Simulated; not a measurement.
# Angle-resolved view of the (111) face of fcc Pd (6-atom slab), part 2 of 3

Aim: the bands that angle-resolved photoemission would see on the (111) face of fcc Pd (6-atom slab), and the vacuum level.

DFT, PBE, plane-wave PAW, default files, scalar-relativistic (the session's first sound run).

So far, work function, upper face (eV): step 3 (relaxation) 5.24.

## 4. Bands by layer

This is the main run. States are solved along the surface zone's path and weighed by where they lie along the normal, since photoemission sees the top layers.

Contents of input.yaml:

```yaml
crystal:
  lattice:
    - [2.7527666992, 0.0, 0.0]
    - [1.3763833496, 2.3839658922, 0.0]
    - [0.0, 0.0, 24.2381229898]
  atoms:
    - { symbol: Pd, position: [0.0, 0.0, 0.7362699301] }
    - { symbol: Pd, position: [0.3333333333, 0.3333333333, 0.6410141134] }
    - { symbol: Pd, position: [0.6666666667, 0.6666666667, 0.546365484] }
    - { symbol: Pd, position: [0.0, 0.0, 0.453634516] }
    - { symbol: Pd, position: [0.3333333333, 0.3333333333, 0.3589858866] }
    - { symbol: Pd, position: [0.6666666667, 0.6666666667, 0.2637300699] }
kpoints:
  mp_grid: { grid: [18, 18, 1] }
scf:
  occupations: { method: fermi_dirac, width: 0.05 }
  n_extra_bands: 8
hamiltonian:
  xc: pbe
  pseudopotentials: { kind: paw }
output:
  forces: true
  write_potential: true
  volumetric_format: []
  efg: { contact_densities: true }
  dos:
    projected: true
    de: 0.05
    e_range: [-30, 12]
    method: { smearing: { sigma: 0.15, scheme: gaussian } }
  eigenstates:
    kpoints:
      - [-0.33333333, 0.33333333, 0.0]
      - [-0.36666667, 0.31666667, 0.0]
      - [-0.4, 0.3, 0.0]
      - [-0.43333333, 0.28333333, 0.0]
      - [-0.46666667, 0.26666667, 0.0]
      - [0.5, 0.25, 0.0]
      # [... 40 more points ...]
      - [-0.36666667, 0.26666667, 0.0]
      - [-0.35, 0.3, 0.0]
    e_range: [-8.0, 4.0]
    unfold:
      supercell_matrix: [[1, 0, 0], [0, 1, 0], [0, 0, 1]]
      layers:
        axis: 3
        edges: [0.0987, 0.40631, 0.40641, 0.593589, 0.593689, 0.901299]
```

Launch:

```
$ dft run input.yaml --threads 2 --pin off --max-ram 6144MiB --backend cpu --events-out ev --progress --plain --runs-dir out
```

Numbers of over 12 decimals in the logs are rounded to 6 here.

The log of the run:

```text
[...]
Crystal: 6 atoms, lattice volume = 159.063 Å³
Basis set: ecut = 420 eV, 3135 PW (Γ), exchange–correlation on 40×40×360 points (8 copies of the dense FFT grid, shifted against one another)
Bands: 62, of which v1, the nominal top of the filled ones, is band 54 counted from 1 (53 counted from 0)
Symmetry: 12 space group operations
[...]
k-points: 37 of 324
[...]
SCF iter   1: F=—  HF=-41836.100061 eV  |F-HF|=—  |Δ(HF+E_count)|=         —  Δρ=1.73e-2  dr2=5.84e0  ethr=1.77e-3  ⟨swp⟩=7.1  Hψ=8704  notcnv=0  defer=3
[...]
SCF iter  11: F=-41836.037456 eV  HF=-41836.037456 eV  |F-HF|=6.05e-9  |Δ(HF+E_count)|=   1.51e-8  Δρ=2.02e-6  dr2=1.43e-8  ethr=9.26e-11  ⟨swp⟩=10.2  Hψ=16180  notcnv=0
SCF 1 converged in 11 iterations: F = -41836.037456 eV  dr2 = 1.43e-8
[...]
SCF converged after 11 iterations
Free energy (F): -41836.037456 eV
[...]
Internal energy: -41835.919719 eV  (E = F + TS)
E sigma→0 (E₀):  -41835.978587 eV
Entropy (-TS):   -0.117736 eV (-19.623 meV/atom)
Fermi energy:    8.679600 eV
[...]
--- Forces (eV/Å), atoms counted from 1 ---
  atom   1  Pd     0.00000000    -0.00000000     0.02236987
  atom   2  Pd     0.00000000    -0.00000000    -0.00282036
  atom   3  Pd     0.00000000     0.00000000     0.25515241
  atom   4  Pd    -0.00000000     0.00000000    -0.25515241
  atom   5  Pd     0.00000000     0.00000000     0.00282036
  atom   6  Pd     0.00000000     0.00000000    -0.02236987
  max |Σ_I F_I| component: 6.94e-18 eV/Å
[...]
atom   1  Pd V_zz =    -5.410732   η = 0.0000   by run symmetry: allowed
            electrostatic potential = -7244.252174 V   contact ρ = 865648.804187 e/Å³
  atom   2  Pd V_zz =    -1.295798   η = 0.0000   by run symmetry: allowed
            electrostatic potential = -7243.947319 V   contact ρ = 865651.196364 e/Å³
  atom   3  Pd V_zz =    -0.702370   η = 0.0000   by run symmetry: allowed
            electrostatic potential = -7243.906490 V   contact ρ = 865653.977792 e/Å³
  atom   4  Pd V_zz =    -0.702370   η = 0.0000   by run symmetry: allowed
            electrostatic potential = -7243.906490 V   contact ρ = 865653.977792 e/Å³
  atom   5  Pd V_zz =    -1.295798   η = 0.0000   by run symmetry: allowed
            electrostatic potential = -7243.947319 V   contact ρ = 865651.196364 e/Å³
  atom   6  Pd V_zz =    -5.410732   η = 0.0000   by run symmetry: allowed
            electrostatic potential = -7244.252174 V   contact ρ = 865648.804187 e/Å³
--- Band table (eV; the first three rows and the last of 37) ---
  k-point 0: bands = [... 50 lower, 7.7797, 7.7797, 7.9055, 8.1387, 8.1387, 8.4560, 8.4560, 8.6116, ... 4 higher]
  k-point 1: bands = [... 50 lower, 7.5830, 7.7792, 7.8807, 8.1384, 8.1975, 8.2581, 8.4568, 8.6159, ... 4 higher]
  k-point 2: bands = [... 50 lower, 7.5560, 7.7103, 7.7792, 7.8799, 8.1356, 8.3404, 8.4580, 8.6274, ... 4 higher]
  k-point 36: bands = [... 50 lower, 8.3246, 8.4637, 8.4637, 8.5119, 14.8638, 14.9052, 14.9052, 15.3220, ... 4 higher]
```

The job ended after 28 s (2 threads of Arm Neoverse V1, shared host; peak memory 0.66 GiB; 55 s of CPU time).

This step gave:

| Item | Value |
| --- | --- |
| free energy | -41836.0375 eV |
| energy at zero smearing | -41835.9786 eV |
| smearing term TS | 0.1177 eV |
| Fermi energy | 8.680 eV |
| share of occupied states in no projected shell | 0.0631 of the occupied states in the window |
| DOS at the Fermi level | 14.10 states/eV/cell |
| work function, upper face | 5.263 eV |
| work function, lower face | 5.263 eV |

A(k,E), total over k along the path and E. Zero: Fermi level.

Ten even steps from '0' (0.0 eV⁻¹) to '9' (16.9 eV⁻¹), each cell a mean:
```
000000000000000000000001110000
000000000000000000000010000000
000100000000000000000000000000
000010000000000000000000000000
000010001001100010000100000000
000001000000100000100100000000
001111101000000001001234311000
443234422234442322247765665544
112222443344444333464322243221
333332243445554434542111223233
222222346320001356532222212332
444443335787678875333221123334
433344444468997543332232222234
444444334310001233211111122444
454444541000000013321111123444
222333212210000222334333344322
000000111222222211123444431000
000000000001110011000000000000
000000000011011000000000000000
000000000000000000000000000000
000000000000000000000000000000
000000000000000000000000000000
```
Columns: k along the path (Å⁻¹) from 0 to 3.60; rows upwards: E (eV) from -7.7 to 3.7.

A(k,E), top over k along the path and E. Zero: Fermi level.

Values in eV⁻¹, 12 rows by 16 columns, each cell a mean:
```
0.0 0.4 0.3 0.2 0.4 0.1 0.0 0.0 0.3 0.3 0.2 0.2 0.7 0.6 0.1 0.0
0.0 0.2 0.5 0.2 0.3 0.4 0.0 0.2 0.4 0.3 0.2 0.4 0.4 0.2 0.0 0.0
0.0 0.0 0.5 0.3 0.3 0.4 0.7 0.6 0.3 0.2 0.3 0.5 0.3 0.1 0.0 0.0
0.3 0.8 1.0 0.7 0.4 0.5 0.8 0.6 0.6 0.6 0.7 2.0 2.3 1.4 0.6 0.3
1.8 1.4 1.8 2.7 2.2 2.5 2.9 2.7 1.9 2.0 3.4 2.6 1.8 2.5 2.3 1.9
1.7 1.8 1.4 1.8 3.0 1.9 1.3 1.5 2.8 3.4 2.2 1.3 1.3 1.4 1.9 1.8
3.0 2.6 2.6 2.3 2.7 4.3 4.9 4.8 3.6 2.2 1.7 1.5 1.1 1.4 1.9 2.7
2.8 2.7 2.6 2.6 1.6 0.6 0.3 0.5 1.0 1.6 1.0 0.8 1.1 1.1 1.9 2.7
0.6 0.9 1.1 1.0 1.2 1.1 0.7 0.9 1.2 1.4 2.0 2.2 2.1 2.2 1.5 0.7
0.0 0.0 0.0 0.1 0.5 0.6 0.8 0.7 0.6 0.4 0.2 0.4 0.5 0.3 0.1 0.0
0.0 0.0 0.0 0.0 0.1 0.4 0.5 0.5 0.2 0.0 0.0 0.0 0.0 0.0 0.0 0.0
0.0 0.0 0.0 0.0 0.0 0.0 0.1 0.0 0.0 0.0 0.0 0.0 0.0 0.0 0.0 0.0
```
Columns: k along the path (Å⁻¹) from 0 to 3.60; rows upwards: E (eV) from -7.7 to 3.7.

A(k,E), middle over k along the path and E. Zero: Fermi level.

Ten even steps from '0' (0.0 eV⁻¹) to '9' (8.1 eV⁻¹), each cell a mean:
```
000000000000000000000001100000
000000000000000000000000000000
000100000000000000000000000000
000000000000000000000000000000
000010000000000000000000000000
000000000000000000000000000000
000101000000000000001112110000
332223211112221111123554543333
000001222112222122243211121110
222222222235454222321000111122
122211223210001223211112111221
011111234542223564333211122210
322232222369997322221222211123
222222223320001332111111111222
443333430000000002210000001244
333343112000000012222111113323
000000110221011210133444442000
000000000001210001000001000000
000000000000000010000000000000
000000000010001100000000000000
000000000000100000000000000000
000000000000000000000000000000
```
Columns: k along the path (Å⁻¹) from 0 to 3.60; rows upwards: E (eV) from -7.7 to 3.7.

Peaks of A(k,E) at the labelled points: for each region the eleven nearest the zero at most, each over 6 % of that point's highest, and the highest may be left out; weight and spread sum the levels within three half widths or 0.3 eV, so near peaks share levels. Peaks of the spectral function, the first 40 of 99 rows:

| point | weight on | E (eV) | A (1/eV) | weight near the peak | rms spread of levels (eV) |
| --- | --- | --- | --- | --- | --- |
| K | total | -4.12 | 17.46 | 3 | 0.018 |
| K | total | -3.76 | 15.98 | 6 | 0.116 |
| K | total | -3.5 | 15.71 | 6 | 0.116 |
| K | total | -3.18 | 13.68 | 2 | 0 |
| K | total | -2.76 | 15.48 | 4 | 0.088 |
| K | total | -2.56 | 8.474 | 4 | 0.088 |
| K | total | -2.2 | 23.67 | 4 | 0.015 |
| K | total | -1.48 | 15.46 | 5 | 0.117 |
| K | total | -1.24 | 13.84 | 5 | 0.117 |
| K | total | -0.44 | 15.33 | 6 | 0.111 |
| K | total | -0.2 | 17.28 | 6 | 0.111 |
| K | top | -4.1 | 3.012 | 0.488 | 0.015 |
| K | top | -3.76 | 5.321 | 1.926 | 0.122 |
| K | top | -3.5 | 5.457 | 1.926 | 0.122 |
| K | top | -3.18 | 6.195 | 0.927 | 0 |
| K | top | -2.76 | 4.536 | 1.149 | 0.087 |
| K | top | -2.56 | 2.489 | 1.149 | 0.087 |
| K | top | -2.2 | 11.6 | 1.977 | 0.015 |
| K | top | -1.5 | 3.717 | 1.51 | 0.123 |
| K | top | -1.24 | 6.222 | 1.51 | 0.123 |
| K | top | -0.44 | 5.994 | 2.02 | 0.112 |
| K | top | -0.2 | 4.628 | 2.02 | 0.112 |
| K | middle | -3.76 | 5.328 | 2.148 | 0.106 |
| K | middle | -3.7 | 4.63 | 2.148 | 0.106 |
| K | middle | -3.58 | 5.727 | 2.148 | 0.106 |
| K | middle | -3.5 | 4.793 | 2.148 | 0.106 |
| K | middle | -3.18 | 1.293 | 0.145 | 0 |
| K | middle | -2.78 | 6.415 | 1.702 | 0.09 |
| K | middle | -2.56 | 3.496 | 1.702 | 0.09 |
| K | middle | -1.48 | 8.216 | 1.979 | 0.061 |
| K | middle | -1.44 | 8.211 | 1.979 | 0.061 |
| K | middle | -0.44 | 3.338 | 1.96 | 0.098 |
| K | middle | -0.22 | 8.4 | 1.96 | 0.098 |
| Γ | total | -2.28 | 25.8 | 7 | 0.15 |
| Γ | total | -2.06 | 7.94 | 5 | 0.095 |
| Γ | total | -1.22 | 15.89 | 4 | 0.052 |
| Γ | total | -1.12 | 16.23 | 6 | 0.135 |
| Γ | total | -0.9 | 15 | 5 | 0.136 |
| Γ | total | -0.78 | 9.394 | 5 | 0.162 |
| Γ | total | -0.54 | 13.95 | 3 | 0.11 |

The DOS has structure finer than the step of the table below, so its rows give means over 0.5 eV, whole bins alone (the curve runs from -8.62 to 4.67 eV). Peaks (eV: height): total -4.22: 12.0, -2.42: 16.1, -0.12: 16.7; Pd 4d -4.22: 11.4, -2.42: 15.4, -0.12: 16.0; Pd 5p* 1.98: 1.90, 2.77: 1.83, 3.48: 1.82, 4.38: 1.84; Pd 5s -4.53: 0.0534.

* holds the states left over by the projection beside any projected weight of its own. DOS against E, zero at the Fermi level; means over each step; values in states/eV/cell:

| E (eV) | total | Pd 4d | Pd 5p* | Pd 5s |
| --- | --- | --- | --- | --- |
| -7.5 | 0 | 0 | 1.9e-6 | 0 |
| -7.0 | 0.0411 | 3.5e-4 | 0.0407 | 5.8e-7 |
| -6.5 | 0.231 | 0.00621 | 0.225 | 8.2e-6 |
| -6.0 | 0.460 | 0.0411 | 0.419 | 1.0e-4 |
| -5.5 | 0.792 | 0.221 | 0.569 | 0.00134 |
| -5.0 | 4.39 | 3.53 | 0.833 | 0.0281 |
| -4.5 | 10.5 | 9.56 | 0.852 | 0.0501 |
| -4.0 | 11.0 | 10.5 | 0.490 | 0.0315 |
| -3.5 | 9.58 | 9.28 | 0.293 | 0.00860 |
| -3.0 | 10.7 | 10.2 | 0.412 | 0.00541 |
| -2.5 | 15.1 | 14.4 | 0.619 | 0.00559 |
| -2.0 | 12.3 | 11.7 | 0.650 | 0.00401 |
| -1.5 | 12.1 | 11.4 | 0.666 | 0.00396 |
| -1.0 | 12.2 | 11.6 | 0.626 | 0.00378 |
| -0.5 | 12.6 | 11.9 | 0.648 | 0.00384 |
| 0.0 | 12.7 | 11.9 | 0.747 | 0.00338 |
| 0.5 | 2.35 | 1.47 | 0.877 | 0.00297 |
| 1.0 | 1.47 | 0.361 | 1.11 | 0.00169 |
| 1.5 | 1.56 | 0.323 | 1.24 | 0.00173 |
| 2.0 | 1.82 | 0.245 | 1.58 | 0.00101 |
| 2.5 | 1.56 | 0.179 | 1.38 | 7.9e-4 |
| 3.0 | 1.81 | 0.149 | 1.66 | 5.3e-4 |
| 3.5 | 1.70 | 0.109 | 1.59 | 3.5e-4 |
| 4.0 | 1.75 | 0.0886 | 1.66 | 2.4e-4 |

Sums over each group's atoms; a table of it gives point samples, which can step over narrow peaks. DOS of the group against E, zero at the Fermi level; 7 of 10 lines; values in states/eV:

| E (eV) | other layers: Pd 4d | layer 2: Pd 4d | layer 1: Pd 4d | layer 3: Pd 4d | middle: Pd 4d | other layers: Pd 5s | layer 3: Pd 5s |
| --- | --- | --- | --- | --- | --- | --- | --- |
| -8.57 | 0 | 0 | 0 | 0 | 0 | 0 | 0 |
| -7.97 | 0 | 0 | 0 | 0 | 0 | 0 | 0 |
| -7.58 | 0 | 0 | 0 | 0 | 0 | 0 | 0 |
| -6.97 | 3.2e-5 | 1.8e-5 | 1.4e-5 | 4.4e-5 | 4.4e-5 | 1.4e-7 | 0 |
| -6.38 | 0.00252 | 0.00154 | 9.8e-4 | 0.00126 | 0.00126 | 2.3e-6 | 2.5e-6 |
| -5.97 | 0.0113 | 0.00798 | 0.00328 | 0.00782 | 0.00782 | 2.2e-5 | 2.2e-5 |
| -5.38 | 0.0585 | 0.0427 | 0.0158 | 0.0726 | 0.0726 | 3.2e-4 | 5.1e-4 |
| -4.97 | 0.667 | 0.551 | 0.115 | 1.19 | 1.19 | 0.00600 | 0.0105 |
| -4.38 | 3.18 | 2.16 | 1.02 | 2.27 | 2.27 | 0.0168 | 0.00901 |
| -3.77 | 3.23 | 1.84 | 1.39 | 1.33 | 1.33 | 0.00699 | 0.00182 |
| -3.38 | 3.15 | 1.58 | 1.57 | 1.67 | 1.67 | 0.00213 | 7.3e-4 |
| -2.77 | 3.91 | 2.08 | 1.83 | 2.10 | 2.10 | 0.00202 | 8.1e-4 |
| -2.17 | 4.58 | 1.88 | 2.70 | 1.92 | 1.92 | 0.00170 | 5.5e-4 |
| -1.77 | 3.60 | 1.54 | 2.07 | 1.32 | 1.32 | 0.00131 | 4.4e-4 |
| -1.18 | 3.82 | 1.55 | 2.27 | 1.88 | 1.88 | 0.00146 | 5.8e-4 |
| -0.57 | 4.08 | 1.76 | 2.31 | 1.40 | 1.40 | 0.00105 | 5.7e-4 |
| -0.17 | 5.28 | 2.65 | 2.63 | 2.55 | 2.55 | 0.00142 | 8.0e-4 |
| 0.03 | 4.00 | 2.21 | 1.79 | 2.20 | 2.20 | 0.00110 | 4.8e-4 |
| 0.42 | 0.495 | 0.204 | 0.291 | 0.217 | 0.217 | 0.00100 | 7.2e-4 |
| 1.02 | 0.113 | 0.0436 | 0.0691 | 0.0565 | 0.0565 | 5.4e-4 | 2.3e-4 |
| 1.43 | 0.114 | 0.0623 | 0.0518 | 0.0701 | 0.0701 | 6.4e-4 | 4.0e-4 |
| 2.02 | 0.0928 | 0.0363 | 0.0566 | 0.0471 | 0.0471 | 4.1e-4 | 1.9e-4 |
| 2.42 | 0.0444 | 0.0262 | 0.0182 | 0.0341 | 0.0341 | 1.9e-4 | 1.9e-4 |
| 3.02 | 0.0501 | 0.0218 | 0.0284 | 0.0226 | 0.0226 | 1.5e-4 | 1.0e-4 |
| 3.62 | 0.0314 | 0.0179 | 0.0136 | 0.0206 | 0.0206 | 9.3e-5 | 8.9e-5 |
| 4.03 | 0.0330 | 0.0172 | 0.0158 | 0.0126 | 0.0126 | 8.0e-5 | 3.3e-5 |
| 4.62 | 0.0189 | 0.00918 | 0.00972 | 0.0111 | 0.0111 | 4.0e-5 | 3.0e-5 |

This run's widths, added to any smearing of the DOS itself: Gaussian 0.2 eV, Lorentzian 0.1 eV plus 0.05 an eV of depth. The intensity by binding energy, zero at the Fermi level; values in % of the maximum within 13 eV:

| binding energy (eV) | 21.2 eV | 40.8 eV = 60 eV | 1486.7 eV | 5414.7 eV |
| --- | --- | --- | --- | --- |
| -1.0 | 1.89 | 1.90 | 1.88 | 1.89 |
| -0.5 | 3.98 | 4.01 | 3.97 | 3.97 |
| 0.0 | 56.0 | 55.5 | 56.0 | 56.1 |
| 0.5 | 85.5 | 88.3 | 84.8 | 84.7 |
| 1.0 | 85.0 | 87.8 | 84.3 | 84.2 |
| 1.5 | 84.3 | 86.2 | 83.9 | 83.9 |
| 2.0 | 86.4 | 88.8 | 85.9 | 85.8 |
| 2.5 | 98.5 | 97.8 | 98.6 | 98.7 |
| 3.0 | 74.2 | 73.3 | 74.4 | 74.5 |
| 3.5 | 67.2 | 66.6 | 67.3 | 67.3 |
| 4.0 | 70.5 | 69.1 | 70.8 | 71.1 |
| 4.5 | 59.9 | 55.3 | 60.9 | 61.7 |
| 5.0 | 26.9 | 23.8 | 27.6 | 28.3 |
| 5.5 | 7.25 | 6.44 | 7.33 | 7.80 |
| 6.0 | 3.16 | 2.82 | 3.16 | 3.49 |
| 6.5 | 1.82 | 1.64 | 1.81 | 2.00 |
| 7.0 | 1.19 | 1.10 | 1.19 | 1.26 |
| 7.5 | 0.857 | 0.812 | 0.862 | 0.886 |
| 8.0 | 0.660 | 0.630 | 0.663 | 0.677 |
| 8.5 | 0.527 | 0.505 | 0.530 | 0.539 |

Maxima picked by a test of local sharpness, so broad peaks and shoulders can be missing; peaks within 0.45 eV of a curve's cut are left out. Valence peaks, by row:

| photon energy (eV) | binding energy (eV) | height (% of the maximum within 13 eV) | main shell | its share (%) |
| --- | --- | --- | --- | --- |
| 21.2 | 4.1 | 71.31 | Pd 4d | 99.67 |
| 21.2 | 2.4 | 100 | Pd 4d | 99.74 |
| 21.2 | 1.45 | 84.51 | Pd 4d | 99.68 |
| 21.2 | 0.85 | 86.05 | Pd 4d | 99.69 |
| 21.2 | 0.25 | 97.04 | Pd 4d | 99.71 |
| 40.8 | 4.05 | 69.46 | Pd 4d | 99.97 |
| 40.8 | 2.4 | 100 | Pd 4d | 99.98 |
| 40.8 | 1.5 | 86.41 | Pd 4d | 99.98 |
| 40.8 | 0.85 | 89.22 | Pd 4d | 99.98 |
| 40.8 | 0.25 | 98.29 | Pd 4d | 99.98 |
| 60 | 4.05 | 69.46 | Pd 4d | 99.98 |
| 60 | 2.4 | 100 | Pd 4d | 99.99 |
| 60 | 1.5 | 86.41 | Pd 4d | 99.99 |
| 60 | 0.85 | 89.22 | Pd 4d | 99.99 |
| 60 | 0.25 | 98.28 | Pd 4d | 99.99 |
| 1487 | 4.1 | 71.72 | Pd 4d | 99.71 |
| 1487 | 2.4 | 100 | Pd 4d | 99.8 |
| 1487 | 1.45 | 84.09 | Pd 4d | 99.76 |
| 1487 | 0.85 | 85.33 | Pd 4d | 99.76 |
| 1487 | 0.25 | 96.75 | Pd 4d | 99.78 |
| 5415 | 4.1 | 72.08 | Pd 4d | 98.79 |
| 5415 | 2.4 | 100 | Pd 4d | 99.25 |
| 5415 | 1.45 | 84.09 | Pd 4d | 99.1 |
| 5415 | 0.85 | 85.25 | Pd 4d | 99.11 |
| 5415 | 0.25 | 96.73 | Pd 4d | 99.18 |

The planar mean, electrostatic potential oscillates, so the rows of the table below give means over windows of 2.29 Å about each position, cut where the curve ends. Its maxima inside the range that stand out by 2 % of the span (Å: eV): 7.5: 1.34, 9.8: 1.04, 12.1: 0.704, 14.4: 1.04, 16.7: 1.34. Its minima: 6.3: -18.3, 8.8: -18.5, 11.0: -18.5, 13.2: -18.5, 15.5: -18.5, 17.9: -18.3.

From the Fermi level. Planar mean, electrostatic potential against z; means over each step:

| z (Å) | planar mean, electrostatic potential (eV) |
| --- | --- |
| 1.15 | 5.26 |
| 3.44 | 5.20 |
| 5.72 | -5.92 |
| 8.02 | -8.09 |
| 10.30 | -8.31 |
| 12.59 | -8.63 |
| 14.88 | -8.29 |
| 17.18 | -8.02 |
| 19.46 | 2.60 |
| 21.75 | 5.26 |
| 24.04 | 5.26 |

Shapes are the site's partial DOS without matrix elements, which overweights lines from ligand s bands. Table of intensity, Pd L-beta2 by emission energy less the core level's binding energy, zero at the Fermi level; read off at these points:

| emission energy less the core level's binding energy (eV) | intensity, Pd L-beta2 (% of the unpolarised maximum) |
| --- | --- |
| -8.500 | 7.69 |
| -8.250 | 8.45 |
| -8.000 | 9.33 |
| -7.750 | 10.4 |
| -7.500 | 11.6 |
| -7.250 | 13.0 |
| -7.000 | 14.7 |
| -6.750 | 16.8 |
| -6.500 | 19.4 |
| -6.250 | 22.5 |
| -6.000 | 26.4 |
| -5.750 | 31.1 |
| -5.500 | 36.7 |
| -5.250 | 43.2 |
| -5.000 | 50.3 |
| -4.750 | 57.8 |
| -4.500 | 65.0 |
| -4.250 | 71.6 |
| -4.000 | 77.3 |
| -3.750 | 82.3 |
| -3.500 | 86.6 |
| -3.250 | 90.5 |
| -3.000 | 94.0 |
| -2.750 | 96.9 |
| -2.500 | 98.9 |
| -2.250 | 99.9 |
| -2.125 | 100.0 |
| -2.000 | 99.8 |
| -1.750 | 98.8 |
| -1.500 | 97.1 |
| -1.250 | 94.5 |
| -1.000 | 91.0 |
| -0.750 | 86.3 |
| -0.500 | 80.2 |
| -0.250 | 72.4 |
| 0.000 | 63.5 |
| 0.250 | 54.1 |
| 0.500 | 45.3 |
| 0.750 | 37.7 |
| 1.000 | 31.4 |
| 1.250 | 26.4 |

Sums over each group's atoms; left-over states aren't shared out by site. Site centres, by row:

| group | element | shell | occupied states | centre of occupied part (eV) | centre up to the window's top (eV) |
| --- | --- | --- | --- | --- | --- |
| layer 1 | Pd | 5s | 0.01021 | -3.507 | -3.182 |
| layer 1 | Pd | 4d | 9.356 | -2.035 | -1.877 |
| layer 2 | Pd | 5s | 0.01317 | -3.989 | -3.614 |
| layer 2 | Pd | 4d | 9.323 | -2.45 | -2.263 |
| layer 3 | Pd | 5s | 0.0137 | -4.128 | -3.767 |
| layer 3 | Pd | 4d | 9.317 | -2.529 | -2.335 |
| middle | Pd | 5s | 0.0137 | -4.128 | -3.767 |
| middle | Pd | 4d | 9.317 | -2.529 | -2.335 |
| other layers | Pd | 5s | 0.02338 | -3.778 | -3.426 |
| other layers | Pd | 4d | 18.68 | -2.242 | -2.07 |

Window up to 4.7 eV. Shell moments, by row:

| element | shell | occupied states an atom | centre of occupied part (eV) | rms width of occupied part (eV) | centre up to the window's top (eV) | rms width up to the window's top (eV) |
| --- | --- | --- | --- | --- | --- | --- |
| Pd | 5p* | 0.6418 | -3.171 | 1.915 | 0.4741 | 3.203 |
| Pd | 4d | 9.332 | -2.338 | 1.423 | -2.158 | 1.563 |

Table of broadened DOS, unweighted empty DOS by E, zero at the Fermi level; read off at these points:

| E (eV) | broadened DOS, unweighted empty DOS (states/eV/cell) |
| --- | --- |
| -0.93 | 1.7e-4 |
| -0.82 | 0.00114 |
| -0.62 | 0.0279 |
| -0.53 | 0.103 |
| -0.42 | 0.313 |
| -0.23 | 1.63 |
| -0.12 | 2.80 |
| -0.03 | 4.03 |
| 0.17 | 5.07 |
| 0.28 | 4.59 |
| 0.47 | 2.89 |
| 0.57 | 2.24 |
| 0.68 | 1.83 |
| 0.88 | 1.53 |
| 0.97 | 1.50 |
| 1.07 | 1.49 |
| 1.27 | 1.53 |
| 1.38 | 1.56 |
| 1.48 | 1.58 |
| 1.68 | 1.64 |
| 1.77 | 1.69 |
| 1.88 | 1.75 |
| 2.08 | 1.74 |
| 2.17 | 1.67 |
| 2.27 | 1.59 |
| 2.48 | 1.58 |
| 2.58 | 1.66 |
| 2.67 | 1.75 |
| 2.88 | 1.83 |
| 2.98 | 1.81 |
| 3.17 | 1.72 |
| 3.27 | 1.69 |
| 3.38 | 1.69 |
| 3.58 | 1.70 |
| 3.67 | 1.70 |
| 3.77 | 1.69 |
| 3.98 | 1.74 |
| 4.08 | 1.79 |

The spectra weight each projected shell by its atomic cross section (Dirac–Hartree–Slater) and angular factor, for linear light with the analyser at 10° from the polarisation. Broadening, on top of any smearing of the DOS itself: a Gaussian of 0.2 eV and a Lorentzian of 0.1 eV plus 0.05 times the binding energy (full widths), Fermi edge at 300 K. Each atom is damped by exp[−depth/(λ cos θ)], θ = 0° from the normal, λ from the universal curve. Curves are cut 10 eV under the photon energy, above any shell that the free atom's threshold puts out of reach, or at the lower edge of the window: 8.7 eV at 21.2 eV, 8.7 eV at 40.8 eV, 8.7 eV at 60 eV, 8.7 eV at 1486.7 eV and 8.7 eV at 5414.7 eV. A star in tables and legends marks shells that hold the states left over by the projection (6.3 % of the filled ones), a stand-in for orbitals that the files don't project on. Dipole terms alone, which is rough above 3 keV; no background, satellites or final-state effects.

How the area divides among the shells (%):

| shell | 21.2 eV | 40.8 eV | 60 eV | 1486.7 eV | 5414.7 eV |
| --- | --- | --- | --- | --- | --- |
| Pd 4d | 99.6 | 100.0 | 100.0 | 99.7 | 98.8 |

[end of part 2 of 3]

[Logs are printed without paths, hosts, clocks, repeated set-up lines and the standing remarks that a program may print on its own settings, such as how far it seeks lower states.]

[Hosts, paths, dates, database ids (printed as entryN), source tags and the programs' standing remarks are cut or masked in the printed files.]

[Maps of the electrostatic potential energy from the program leave out the sawtooth potential of an applied field or a dipole correction, so their vacuum need not be flat; work functions include it.]
